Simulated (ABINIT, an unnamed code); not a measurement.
# CaS (Oldhamite): bands and cutoff in G0W0 with ABINIT, part 2 of 2

What does each rung of G0W0 on CaS (Oldhamite) buy?

ABINIT 10.8.3.22 (patched build); LDA and many-body steps on it, plane waves. Known limits of the many-body steps: not at the basis limit; coarse k mesh.

So far. Step 3 (Screening, 4×4×4 mesh, 21 bands, screening to 62.6 eV): Local fields lower ε∞ by 15 %. On a Γ-centred mesh this coarse the value itself is usually too large, while a short band sum pulls it down. Step 4 (21 bands, 62.6 eV): The gap on the mesh goes from 2.14 eV to 4.10 eV, a correction of +1.96 eV.

The database entry behind the starting cell differs from later determinations by our own check (0.1 to 0.3 % short, probably kX units), so it need not match the best structure at ambient conditions.

## Step 6: 50 bands, 114.3 eV

This step: G0W0 on LDA, plane waves, norm-conserving pseudopotentials.

Contents of run.abi:

```
acell 3*1.0 Angstrom
rprim 
  -0.000000000000 2.843000000000 2.843000000000
  2.843000000000 -0.000000000000 2.843000000000
  2.843000000000 2.843000000000 -0.000000000000
ntypat 2
znucl 20 16
natom 2
typat 1 2
xred 
  0.000000000000 0.000000000000 0.000000000000
  0.500000000000 0.500000000000 0.500000000000
pp_dirpath "pseudos"
pseudos "Ca.upf, S.upf"
ecut 30
ngkpt 4 4 4
nshiftk 1
shiftk 0 0 0
kptopt 1
chksymbreak 0
istwfk *1
occopt 1
irdwfk 1
optdriver 4
nband 50
gwcalctyp 0
ecutsigx 30
symsigma 1
nkptgw 2
kptgw 
  0.0000000000 0.0000000000 0.0000000000
  0.5000000000 0.5000000000 0.0000000000
bdgw 
  6 12
  7 10
ecuteps 4.2
irdscr 1
ppmodel 1
indata_prefix "in"
outdata_prefix "out"
tmpdata_prefix "tmp"
```

Started as:

```bash
> abinit run.abi > log
```

Numbers of over 12 decimals in the logs are rounded to 6 here.

The program printed:

```text
.Version 10.8.3.22 of ABINIT. v10.8.2 released Aug 2026.

 Symmetries : space group Fm -3 m (#225); Bravais cF (face-center cubic)
[... echo of the input left out ...]
== DATASET  1 ==================================================================
-   mpi_nproc: 1, omp_nthreads: -1 (-1 if OMP is not activated)

--- !DatasetInfo
iteration_state: {dtset: 1, }
dimensions: {natom: 2, nkpt: 8, mband: 50, nsppol: 1, nspinor: 1, nspden: 1, mpw: 2468, }
cutoff_energies: {ecut:  30.0, pawecutdg:  -1.0, }
electrons: {nelect:   1.60000000E+01, charge:   0.00000000E+00, occopt:   1.00000000E+00, tsmear:   1.00000000E-02, }

 SIGMA: Calculation of the GW corrections

 Based on a program developped by R.W. Godby, V. Olevano, G. Onida, and L. Reining.
 Incorporated in ABINIT by V. Olevano, G.-M. Rignanese, and M. Torrent.
.Using double precision arithmetic ; gwpc =  8

[... cell and pseudopotentials left out ...]
--------------------------------------------------------------------------------

 ==== K-mesh for the wavefunctions ====
 Number of points in the irreducible wedge :     8
[... list of points left out ...]
 Together with 48 symmetry operations and time-reversal symmetry
 yields    64 points in the full Brillouin Zone.

 ==== Q-mesh for screening function ====
 Number of points in the irreducible wedge :     8
[... list of points left out ...]
 Together with 48 symmetry operations and time-reversal symmetry
 yields    64 points in the full Brillouin Zone.

 vcoul_init : cutoff-mode = AUXILIARY_FUNCTION
 q-points for optical limit:   1
     1)      0.000010    0.000020    0.000030
 setmesh: FFT mesh size selected  =    40x   40x   40
          total number of points  =        64000

 Number of electrons calculated from density =   16.0000; Expected =   16.0000
[...]
number of omega for Sigma on real axis              0
 max omega for Sigma on real axis  [eV]           0.00
 zcut for avoiding poles [eV]                     0.10

 EPSILON^-1 parameters (SCR file):
 dimension of the eps^-1 matrix on file            137
 dimension of the eps^-1 matrix used               137
 number of plane-waves for wavefunctions          2421
 number of bands                                    50
 number of q-points in IBZ                           8
 number of frequencies                               2
 number of real frequencies                          1
 number of imag frequencies                          1

 matrix elements of self-energy operator (all in [eV])

 Perturbative Calculation

--- !SelfEnergy_ee
iteration_state: {dtset: 1, }
kpoint     : [   0.000,    0.000,    0.000, ]
spin       : 1
KS_gap     :    3.902
QP_gap     :    5.459
Delta_QP_KS:    1.556
data: !SigmaeeData |
     Band     E0 <VxcDFT>   SigX SigC(E0)      Z dSigC/dE  Sig(E)    E-E0       E
        6   4.004 -13.024 -16.098   2.136   0.784  -0.276 -13.759  -0.735   3.268
        7   4.004 -13.024 -16.098   2.136   0.784  -0.276 -13.759  -0.735   3.268
        8   4.004 -13.024 -16.098   2.136   0.784  -0.276 -13.759  -0.735   3.268
[...]
--- !SelfEnergy_ee
iteration_state: {dtset: 1, }
kpoint     : [   0.500,    0.500,    0.000, ]
spin       : 1
KS_gap     :    2.965
QP_gap     :    5.050
Delta_QP_KS:    2.085
data: !SigmaeeData |
     Band     E0 <VxcDFT>   SigX SigC(E0)      Z dSigC/dE  Sig(E)    E-E0       E
[...]
9   6.144 -10.499  -5.428  -3.519   0.818  -0.222  -9.229   1.269   7.414
       10   9.468 -15.088  -8.111  -4.120   0.803  -0.245 -12.794   2.294  11.762

== END DATASET(S) ==============================================================
================================================================================

 -outvars: echo values of variables after computation  --------
           etotal      0.0000000000E+00
            nband          50
             nkpt           8
          spgroup         225
 [... the other variables as echoed above ...]

 Calculation completed.
```

Numbers from this step:

* G0W0 gap on the points computed: 4.146 eV
* starting gap on the mesh: 2.141 eV
* k of the valence top: 0, 0, 0
* k of the conduction bottom: 0.5, 0.5, 0
* Z at the valence top: 0.784
* Z at the conduction bottom: 0.818
* least direct G0W0 gap on the computed points: 5.05 eV

Against G0W0 in ABINIT (4×4×4 mesh, 21 bands, screening to 62.6 eV, Godby-Needs plasmon pole), the gap moves by +0.050 eV.

## Step 7: Screening, 4×4×4 mesh, 112 bands, screening to 176.9 eV

This step: RPA screening on LDA, plane waves, norm-conserving pseudopotentials.

Changes to run.abi since step 6:

```diff
@@ -23,17 +23,8 @@
 irdwfk 1
-optdriver 4
-nband 50
-gwcalctyp 0
-ecutsigx 30
-symsigma 1
-nkptgw 2
-kptgw 
-  0.0000000000 0.0000000000 0.0000000000
-  0.5000000000 0.5000000000 0.0000000000
-bdgw 
-  6 12
-  7 10
-ecuteps 4.2
-irdscr 1
-ppmodel 1
+optdriver 3
+nband 112
+ecuteps 6.5
+inclvkb 2
+awtr 1
+symchi 1
 indata_prefix "in"
```

Started as:

```bash
> abinit run.abi > log
```

The program printed:

```text
.Version 10.8.3.22 of ABINIT. v10.8.2 released Aug 2026.

 Symmetries : space group Fm -3 m (#225); Bravais cF (face-center cubic)
[... echo of the input left out ...]
== DATASET  1 ==================================================================
-   mpi_nproc: 1, omp_nthreads: -1 (-1 if OMP is not activated)

--- !DatasetInfo
iteration_state: {dtset: 1, }
dimensions: {natom: 2, nkpt: 8, mband: 112, nsppol: 1, nspinor: 1, nspden: 1, mpw: 2468, }
cutoff_energies: {ecut:  30.0, pawecutdg:  -1.0, }
[...]
--------------------------------------------------------------------------------
[... chi0 elements left out ...]
 For q-point:  0.000010 0.000020 0.000030
  dielectric constant =   5.4256
  dielectric constant without local fields =   6.3264

  Average fulfillment of the sum rule on Im[epsilon] for q-point    1 :     74.30  [%]
[... wings left out ...]
  q-point number  2        q = ( 0.250000, 0.000000, 0.000000) [r.l.u.]
--------------------------------------------------------------------------------
[... chi0 elements left out ...]
  Average fulfillment of the sum rule on Im[epsilon] for q-point    2 :     80.22  [%]

 [... 6 further q-points ...]
```

This step gave:

- ε∞ with local fields, on this mesh, along the program's q direction: 5.426
- the same without local fields: 6.326
- plasma frequency: 21.91 eV
- plane waves in the screening matrix: 259

## Step 8: 112 bands, 176.9 eV

This step: G0W0 on LDA, plane waves, norm-conserving pseudopotentials.

Changes to run.abi since step 7:

```diff
@@ -23,8 +23,17 @@
 irdwfk 1
-optdriver 3
+optdriver 4
 nband 112
+gwcalctyp 0
+ecutsigx 30
+symsigma 1
+nkptgw 2
+kptgw 
+  0.0000000000 0.0000000000 0.0000000000
+  0.5000000000 0.5000000000 0.0000000000
+bdgw 
+  6 12
+  7 10
 ecuteps 6.5
-inclvkb 2
-awtr 1
-symchi 1
+irdscr 1
+ppmodel 1
 indata_prefix "in"
```

Started as:

```bash
> abinit run.abi > log
```

The program printed:

```text
.Version 10.8.3.22 of ABINIT. v10.8.2 released Aug 2026.

 Symmetries : space group Fm -3 m (#225); Bravais cF (face-center cubic)
[... echo of the input left out ...]
== DATASET  1 ==================================================================
-   mpi_nproc: 1, omp_nthreads: -1 (-1 if OMP is not activated)

--- !DatasetInfo
iteration_state: {dtset: 1, }
dimensions: {natom: 2, nkpt: 8, mband: 112, nsppol: 1, nspinor: 1, nspden: 1, mpw: 2468, }
cutoff_energies: {ecut:  30.0, pawecutdg:  -1.0, }
[...]
Band     E0 <VxcDFT>   SigX SigC(E0)      Z dSigC/dE  Sig(E)    E-E0       E
[...]
9   6.144 -10.499  -5.428  -3.791   0.816  -0.225  -9.455   1.044   7.189
       10   9.468 -15.088  -8.111  -4.591   0.799  -0.251 -13.181   1.907  11.375

== END DATASET(S) ==============================================================
================================================================================

 -outvars: echo values of variables after computation  --------
           etotal      0.0000000000E+00
            nband         112
             nkpt           8
          spgroup         225
 [... the other variables as echoed above ...]

 Calculation completed.
```

This step gave:

| Item | Value |
| --- | --- |
| G0W0 gap on the points computed | 4.232 eV |
| starting gap on the mesh | 2.141 eV |
| k of the valence top | 0, 0, 0 |
| k of the conduction bottom | 0.5, 0.5, 0 |
| least direct G0W0 gap on the computed points | 5.110 eV |

Against G0W0 in ABINIT (4×4×4 mesh, 50 bands, screening to 114.3 eV, Godby-Needs plasmon pole), the gap moves by +0.086 eV.

## Step 9: The runs together

```tsv
run	mesh	bands	screening cutoff (eV)	DFT gap (eV)	gap on the mesh (eV)	direct (eV)	ε∞ used
21 bands, 62.6 eV	4×4×4	21	62.6	2.141	4.096	5.056	5.38
50 bands, 114.3 eV	4×4×4	50	114.3	2.141	4.146	5.050	5.42
112 bands, 176.9 eV	4×4×4	112	176.9	2.141	4.232	5.110	5.43
```

## Step 10: What came out

```json
{"21 bands, 62.6 eV": "4.096 eV", "50 bands, 114.3 eV": "4.146 eV", "112 bands, 176.9 eV": "4.232 eV", "known limits": "not at the basis limit; coarse k mesh"}
```

From the first rung to the last the gap moves by +0.14 eV. The steps are not yet shrinking, so no limit is drawn. In the G0W0 runs levels were corrected at 2 k points alone, so a gap called «on the mesh» is the least over those, and an edge elsewhere would be missed. The 4×4×4 mesh is coarse for this cell, which bears on the long-range parts of exchange and screening.

[Paths, hosts, dates, memory and timing lines, banners, echoed tables and standing remarks are left out of the program output.]

[Logs are printed without paths, hosts, clocks, repeated set-up lines and the standing remarks that a program may print on its own settings, such as how far it seeks lower states.]

[Runs of the session that timed out or met a known fault of the program may be left out.]

[Hosts, paths, dates, database ids (printed as entryN), source tags and the programs' standing remarks are cut or masked in the printed files.]

[G0W0 gaps are taken among the corrected bands and points alone; a level outside them can change the order at an edge.]

[Where the unnamed code stands beside ABINIT at settings called matched, ABINIT's density can come from a denser mesh and the files from another edition; pairs whose starting gaps differed by over 0.03 eV were left out, so agreement reads better than it is.]
